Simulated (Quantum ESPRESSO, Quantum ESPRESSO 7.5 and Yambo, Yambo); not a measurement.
**FeS2 (Marcasite): G0W0 on several meshes in Yambo**

Aim: the GW shift of FeS2 (Marcasite) against the k mesh.

Main program and level: Quantum ESPRESSO 7.5 and Yambo 5.3.0; PBE and many-body steps on it, plane waves.

The database entry behind the starting cell differs from later determinations by our own check (an axis about 0.6 % short against later determinations), so it need not match the best structure at ambient conditions.

### 1. The starting structure

Symmetry: Pnnm, No. 58, orthorhombic system. Conventional cell: a = 4.440 Å, b = 5.390 Å, c = 3.370 Å, α = 90.00°, β = 90.00°, γ = 90.00°. Nearest to Fe lie 6 S at 2.21 to 2.24 Å. Nearest to S lie 3 Fe at 2.21 to 2.24 Å and 1 S at 2.25 Å. Farther neighbours and most contacts between anions are not listed.

The cell and positions come from the Crystallography Open Database and are kept as given unless a step says otherwise.

### 2. Empty states on the mesh, 4×2×4 mesh, 364 bands

This step: Quantum ESPRESSO 7.5; DFT, PBE, plane waves, norm-conserving pseudopotentials.

The sums over transitions need many empty states on a uniform mesh; this step solves for them.

Contents of pw.in:

```
&control
  calculation = 'nscf'
  prefix = 'x'
  outdir = 'o'
  pseudo_dir = 'pseudo'
/
&system
  ibrav = 0
  nat = 6
  ntyp = 2
  ecutwfc = 82.0
  nbnd = 364
  force_symmorphic = .true.
/
&electrons
  conv_thr = 1e-9
  electron_maxstep = 80
  diago_full_acc = .true.
  diago_thr_init = 5e-6
/
ATOMIC_SPECIES
  Fe 55.845 Fe.upf
  S 32.06 S.upf
CELL_PARAMETERS angstrom
  4.4400000000 0.0000000000 0.0000000000
  0.0000000000 5.3900000000 0.0000000000
  0.0000000000 0.0000000000 3.3700000000
ATOMIC_POSITIONS crystal
  Fe 0.0000000000 0.0000000000 0.0000000000
  Fe 0.5000000000 0.5000000000 0.5000000000
  S 0.2030000000 0.3750000000 0.0000000000
  S 0.2970000000 0.8750000000 0.5000000000
  S 0.7970000000 0.6250000000 0.0000000000
  S 0.7030000000 0.1250000000 0.5000000000
K_POINTS automatic
  4 2 4 0 0 0
```

Launch:

```bash
$ OMP_NUM_THREADS=1 mpirun -n 4 pw.x -nk 4 -in pw.in > pw.out
```

What it wrote:

```text
Program PWSCF v.7.5 starts

     This program is part of the open-source Quantum ESPRESSO suite
     for quantum simulation of materials; please cite
         "P. Giannozzi et al., J. Phys.:Condens. Matter 21 395502 (2009);
         "P. Giannozzi et al., J. Phys.:Condens. Matter 29 465901 (2017);
         "P. Giannozzi et al., J. Chem. Phys. 152 154105 (2020);
     in publications or presentations arising from this work. More details at

     Atomic positions and unit cell read from directory:
     o/x.save/

     Message from routine setup:
[...]
41.4231  41.4231  42.2441  42.2441  42.8746  42.8746  44.1644  44.1644
     [... 34 further rows ...]
   145.2388 145.2388 145.8795 145.8795 145.9682 145.9682 146.7881 146.7881
   148.3220 148.3220 148.5680 148.5680

          k = 0.0000-0.4119 0.0000 (  6806 PWs)   bands (ev):

     [... further k-points ...]

     highest occupied, lowest unoccupied level (ev):    12.7389   13.5674

     XML data file, pseudopotentials, collected wavefunctions

=------------------------------------------------------------------------------=
   JOB DONE.
=------------------------------------------------------------------------------=
```

Run time: 2.5 min. Hardware: 4 MPI ranks of Intel Xeon 6975P-C (Granite Rapids), shared host; peak memory 1.1 GiB; 9.9 min of CPU time.

Numbers from this step:

```yaml
gap: 0.8285 eV
k_of_the_valence_top: 0.25, 0, 0.25
k_of_the_conduction_bottom: 0, -0.5, -0.5
least_direct_gap: 1.171 eV
k_points_computed: 18
lowest_point_of_the_top_converged_band_above_the_valence_top: 133.3991 eV
```

On this mesh the gap is 0.829 eV.

The density comes from a self-consistent run that is not shown.

### 3. Conversion and set-up

This step: Yambo 5.3.0; conversion and set-up on PBE, plane waves, norm-conserving pseudopotentials.

The states are converted to the many-body program's format and the q mesh is built.

Launch:

```bash
$ (cd o/x.save; p2y > p2y.log; mv SAVE ../..); yambo > setup.log
```

What it wrote:

```text
 Yambo, version 5.3.0

 [02] CORE Variables Setup
 =========================

  [02.01] Unit cells
  ==================

  Cell kind             :  Unknown
  Atoms in the cell     :  Fe  S
  number of Fe atoms    :  2
  number of S  atoms    :   4

  List of atomic masses
  Mass of Fe    :  55.84500
  Mass of S     :  32.06000

  List of atomic coordinates    : [cc]
  Fe1       :  0.000000  0.000000  0.000000  order 1
  Fe2       :  4.195192  5.092812  3.184189  order 2
  S1       :  1.703248  3.819609  0.000000  order 3
  S2       :  2.491944  8.912421  3.184189  order 4
[...]
K/Q-points units:
 rlu = crystal or reduced units; cc = cartesian coordinates; iku = interal k-units

 Q [ 1]         [rlu]:  0.000000  0.000000  0.000000
 Q [ 2]         [rlu]:  0.000000  0.000000  0.250000
 Q [ 3]         [rlu]:  0.000000  0.000000 -0.500000
[...]
Q [ 8]         [rlu]:  0.250000  0.000000  0.250000
 Q [ 9]         [rlu]:  0.250000  0.000000 -0.500000
 Q [10]         [rlu]:  0.250000 -0.500000  0.000000
     [... 6 further rows ...]
 Q [17]         [rlu]: -0.500000 -0.500000  0.250000
 Q [18]         [rlu]: -0.500000 -0.500000 -0.500000

  [03.01] X indexes
  =================

   [03.01.01] Sigma indexes
   ========================

 [06] Game Over & Game summary
```

### 4. 4×2×4

Now the one-shot GW correction: screening in the RPA, then the self-energy of the levels asked for.

This step: G0W0 on PBE, plane waves, norm-conserving pseudopotentials.

Contents of gw2.in:

```
HF_and_locXC
gw0
dyson
ppa
em1d
rim_cut
RandQpts= 1000000
RandGvec= 1 RL
EXXRLvcs= 82 Ry
VXCRLvcs= 328 Ry
Chimod= "HARTREE"
% BndsRnXp
 1 | 165 |
%
NGsBlkXp= 10 Ry
% LongDrXp
 1 | 1 | 1 |
%
% GbndRnge
 1 | 165 |
%
DysSolver= "n"
ExtendOut
PPAPntXp= 27.21138 eV
% QPkrange
 8 | 8 | 27 | 30 |
 6 | 6 | 27 | 30 |
 1 | 1 | 27 | 30 |
%
```

Launch:

```bash
$ OMP_NUM_THREADS=1 mpirun -n 4 yambo -F gw2.in -J gw2 -C gw2 > gw2.log
```

What it wrote:

```text
 Yambo, version 5.3.0

 [02] CORE Variables Setup
 =========================

  [... cell, symmetries and grids as in the set-up ...]

  [02.05] Energies & Occupations
  ==============================

  [X] === General ===
  [X] Electronic Temperature                        :  0.000000  0.000000 [eV K]
  [X] Bosonic    Temperature                        :  0.000000  0.000000 [eV K]
  [X] Finite Temperature mode                       : no
  [X] El. density                                   :  0.69436E+24 [cm-3]
  [X] Fermi Level                                   :  12.73885 [eV]

  [X] === Gaps and Widths ===
  [X] Conduction Band Min                           :  0.828547 [eV]
  [X] Valence Band Max                              :  0.000000 [eV]
  [X] Filled Bands                                  :  28
  [X] Empty Bands                                   :    29   364
  [X] Direct Gap                                    :  1.171307 [eV]
  [X] Direct Gap localized at k                     :   6
  [X] Indirect Gap                                  :  0.828547 [eV]
  [X] Indirect Gap between kpts                     :   8   6
  [X] Last valence band width                       :  0.925234 [eV]
  [X] 1st conduction band width                     :  0.947486 [eV]

 [03] Transferred momenta grid and indexing
 ==========================================

 IBZ Q-points                                      :  18
 BZ  Q-points                                      :   32

 K/Q-points units:
 rlu = crystal or reduced units; cc = cartesian coordinates; iku = interal k-units

 Q [ 1]         [rlu]:  0.000000  0.000000  0.000000
 Q [ 2]         [rlu]:  0.000000  0.000000  0.250000
 Q [ 3]         [rlu]:  0.000000  0.000000 -0.500000
 Q [ 4]         [rlu]:  0.000000 -0.500000  0.000000
 Q [ 5]         [rlu]:  0.000000 -0.500000  0.250000
 Q [ 6]         [rlu]:  0.000000 -0.500000 -0.500000
 Q [ 7]         [rlu]:  0.250000  0.000000  0.000000
 Q [ 8]         [rlu]:  0.250000  0.000000  0.250000
 Q [ 9]         [rlu]:  0.250000  0.000000 -0.500000
 Q [10]         [rlu]:  0.250000 -0.500000  0.000000
     [... 6 further rows ...]
 Q [17]         [rlu]: -0.500000 -0.500000  0.250000
 Q [18]         [rlu]: -0.500000 -0.500000 -0.500000

 [04] Coloumb potential Random Integration (RIM)
 ===============================================

  [04.01] RIM initialization
  ==========================

  * Diagonal components only detected *

  8 x (sBL volume)        :  0.113941 [a.u.]
  sBZ random points       :  1000000
  Points outside the sBZ  :   7992674
  RL volume               :  0.455765 [a.u.]
  Integrated volume       :  0.456183 [a.u.]

  [04.02] RIM integrals
  =====================

  Gamma point sphere radius             :  0.087938 [a.u.]
  Points outside the sphere             :   799957
  [Int_sBZ(q=0) 1/q^2]*(Vol_sBZ)^(-1/3) =:  7.516099
                                 should be <:  7.795600

  Summary of Coulomb integrals for non-metallic bands |Q|[au] RIM/Bare

  Q [1] 0.100000E-4 0.964146 * Q [7] 0.187214 0.870156
  Q [2] 0.246656 1.041117 * Q [4] 0.308434 1.164716
  Q [8] 0.309658 1.012278 * Q [10] 0.360805 1.082167
  Q [13] 0.374428 0.969121 * Q [5] 0.394931 1.085846
  Q [11] 0.437058 1.051129 * Q [14] 0.448369 0.993112
  Q [16] 0.485106 1.017945 * Q [3] 0.493311 1.016749
  Q [9] 0.527641 1.011751 * Q [17] 0.544212 1.015843
  Q [6] 0.581797 1.024693 * Q [12] 0.611176 1.019169
  Q [15] 0.619316 1.004391 * Q [18] 0.691870 1.010305

 [WARNING] [Xp] User bands 1-165 break level degeneracy

 [05] Dipoles
 ============

  [05.01] Setup: observables and procedures
  =========================================

  [WARNING] [x,Vnl] slows the Dipoles computation. To neglect it rename the ns.kb_pp file

 [06] Dynamic Dielectric Matrix (PPA)
 ====================================

 [WR./gw2//ndb.pp]---------------------------------------------------------------
  Brillouin Zone Q/K grids (IBZ/BZ)                :   18   32   18   32
  RL vectors                                       :   8413 [WF]
  Coulomb cutoff potential                         : none
  Electronic Temperature                           :  0.000000 [K]
  Bosonic    Temperature                           :  0.000000 [K]
  PPA    diel. fun.  energies                      : Perdew, Burke & Ernzerhof(X)+Perdew, Burke & Ernzerhof(C)
  wavefunctions                                    : Perdew, Burke & Ernzerhof(X)+Perdew, Burke & Ernzerhof(C)
  Global Gauge                                     : length
  X matrix size                                    :  297
  X band range                                     :    1  165
  X e/h energy range                               : -1.000000 -1.000000 [eV]
  X Time ordering                                  : R
  X Hxc Kernel                                     : HARTREE
  X Drude frequency                                :  0.000000  0.000000
  X poles                                          :  100.0000 [o/o]
  RL vectors in the sum                            :   8413
  [r,Vnl] included                                 : yes
  Field direction                                  :  0.577350E-5  0.577350E-5  0.577350E-5
  BZ energy Double Grid                            : no
  BZ energy DbGd points                            : 0
  BZ Q point size factor                           : -1.000000
  X Optical Averaged directions                    : none

 [07] Local Exchange-Correlation + Non-Local Fock
 ================================================

 [VXC] Plane waves :   54623
 [EXS] Plane waves :   6815

 QP @ state[ 1 ] K range:  1  1
 QP @ state[ 1 ] b range:  27  30
 QP @ state[ 2 ] K range:   6   6
 QP @ state[ 2 ] b range:  27  30
 QP @ state[ 3 ] K range:   8   8
 QP @ state[ 3 ] b range:  27  30

 [xc] Functional : Perdew, Burke & Ernzerhof(X)+Perdew, Burke & Ernzerhof(C)
 [xc] LIBXC used to calculate xc functional
  PP Number of Atomic Species                      :  2
  NLCC RL compoments                               :   54623
  PP Number of Atomic Species                      :  2
  NLCC RL compoments                               :   54623

 [xc] E_xc :  -35.09860 [Ha]
      E_xc :  -70.19719 [Ry]

  Local XC kind (lXC) : Perdew, Burke & Ernzerhof(X)+Perdew, Burke & Ernzerhof(C)
  Non-Local XC kind (nlXC) : Hartree-Fock

  Corrections @ K [1] :  [eV]
 <27|nlXC|27> = -30.39595 -0.31591E-17 <27|lXC|27> = -26.40828  0.000000
 <28|nlXC|28> = -27.58984  0.11337E-16 <28|lXC|28> = -25.53873  0.000000
 <29|nlXC|29> = -9.678085 -0.17481E-17 <29|lXC|29> = -13.29749  0.000000
 <30|nlXC|30> = -22.27416 -0.23005E-17 <30|lXC|30> = -26.69402  0.000000

  Corrections @ K [6] :  [eV]
 <27|nlXC|27> = -32.52967  0.18609E-16 <27|lXC|27> = -27.10624  0.75527E-15
 <28|nlXC|28> = -32.52910 -0.14721E-16 <28|lXC|28> = -27.10644  0.000000
[...]
Corrections @ K [8] :  [eV]
[...]
<28|nlXC|28> = -29.65248  0.21706E-17 <28|lXC|28> = -25.34800  0.000000
 <29|nlXC|29> = -17.87487  0.18515E-17 <29|lXC|29> = -23.79391 -0.75527E-15
 <30|nlXC|30> = -18.64312 -0.33978E-17 <30|lXC|30> = -23.72930  0.000000

 [08] Dyson equation: Newton solver
 ==================================

  [08.01] G0W0 (W PPA)
  ====================

  [  GW  ] Bands range     :    1  165
  [GW/PPA] G damping       :  0.100000 [eV]

  QP @ state[ 1 ] K range:  1  1
  QP @ state[ 1 ] b range:  27  30
  QP @ state[ 2 ] K range:   6   6
  QP @ state[ 2 ] b range:  27  30
  QP @ state[ 3 ] K range:   8   8
  QP @ state[ 3 ] b range:  27  30

   Sc/G bands                                       :    1  165
   Sc/G damping                                     :  0.100000 ev
   Sc bands terminator                              : no
   Sx RL components                                 :   6815

   QP @ state[ 1 ] K range                          :  1  1
   QP @ state[ 1 ] b range                          :  27  30
   QP @ state[ 2 ] K range                          :   6   6
   QP @ state[ 2 ] b range                          :  27  30
   QP @ state[ 3 ] K range                          :   8   8
   QP @ state[ 3 ] b range                          :  27  30
   GF energies kind                                 : Perdew, Burke & Ernzerhof(X)+Perdew, Burke & Ernzerhof(C)
   GF WF`s kind                                     : Perdew, Burke & Ernzerhof(X)+Perdew, Burke & Ernzerhof(C)
   Xs energies kind                                 : Perdew, Burke & Ernzerhof(X)+Perdew, Burke & Ernzerhof(C)
   Xs WF`s kind                                     : Perdew, Burke & Ernzerhof(X)+Perdew, Burke & Ernzerhof(C)

 [11] Game Over & Game summary
```

This step gave:

| Item | Value |
| --- | --- |
| G0W0 gap on the points computed | 0.4242 eV |
| starting gap on the mesh | 0.8285 eV |
| k of the valence top | 0.25, 0, 0.25 |
| k of the conduction bottom | 0, 0, 0 |
| least direct G0W0 gap on the computed points | 0.8410 eV |
| Z at the valence top | 0.7219 |
| Z at the conduction bottom | 0.7855 |

The gap on the mesh goes from 0.83 eV to 0.42 eV, a correction of −0.40 eV.

### 5. Empty states on the mesh, 2×2×4 mesh, 165 bands

This step: Quantum ESPRESSO 7.5; DFT, PBE, plane waves, norm-conserving pseudopotentials.

pw.in, as its differences from that of step 2:

```diff
@@ -11,3 +11,3 @@
   ecutwfc = 82.0
-  nbnd = 364
+  nbnd = 165
   force_symmorphic = .true.
@@ -35,2 +35,2 @@
 K_POINTS automatic
-  4 2 4 0 0 0
+  2 2 4 0 0 0
```

Launch:

```bash
$ OMP_NUM_THREADS=1 mpirun -n 4 pw.x -nk 4 -in pw.in > pw.out
```

What it wrote:

```text
[banner, memory and clock lines left out]
Program PWSCF v.7.5 starts

     Atomic positions and unit cell read from directory:
     o/x.save/

     Message from routine setup:
     using ibrav=0 with symmetry is DISCOURAGED, use correct ibrav instead

     G-vector sticks info

     bravais-lattice index     =            0
     lattice parameter (alat)  =       8.3904  a.u.
     unit-cell volume          =     544.2497 (a.u.)^3
     number of atoms/cell      =            6
     number of atomic types    =            2
     number of electrons       =        56.00
[...]
[... 9 further rows ...]
[...]
80.3761  81.2133  81.6140  81.7527  82.1365

          k = 0.0000 0.0000-0.6588 (  6846 PWs)   bands (ev):

[...]
41.4231  41.4231  42.2441  42.2441  42.8746  42.8746  44.1644  44.1644
     [... 9 further rows ...]
    78.4132  78.4132  79.1736  79.1736  79.9478  79.9478  81.1721  81.1721
    81.2002  81.2002  82.0625  82.0625  83.1376

          k = 0.0000-0.4119 0.0000 (  6806 PWs)   bands (ev):

     [... further k-points ...]

     highest occupied, lowest unoccupied level (ev):    12.7296   13.5674

     XML data file, pseudopotentials, collected wavefunctions
```

Elapsed: 30 s, on 4 MPI ranks; peak memory 0.66 GiB.

This step gave:

- gap: 0.8378 eV
- k of the valence top: 0, -0.5, 0.25
- k of the conduction bottom: 0, -0.5, -0.5
- least direct gap: 1.171 eV
- k points computed: 12
- lowest point of the top converged band, above the valence top: 68.1952 eV

On this mesh the gap is 0.838 eV.

(Part 1 of 2 ends here.)

[Paths, hosts, dates, memory and timing lines, banners, echoed tables and standing remarks are left out of the program output.]

[Logs are printed without paths, hosts, clocks, repeated set-up lines and the standing remarks that a program may print on its own settings, such as how far it seeks lower states.]

[Runs of the session that timed out or met a known fault of the program may be left out.]

[Hosts, paths, dates, database ids (printed as entryN), source tags and the programs' standing remarks are cut or masked in the printed files.]
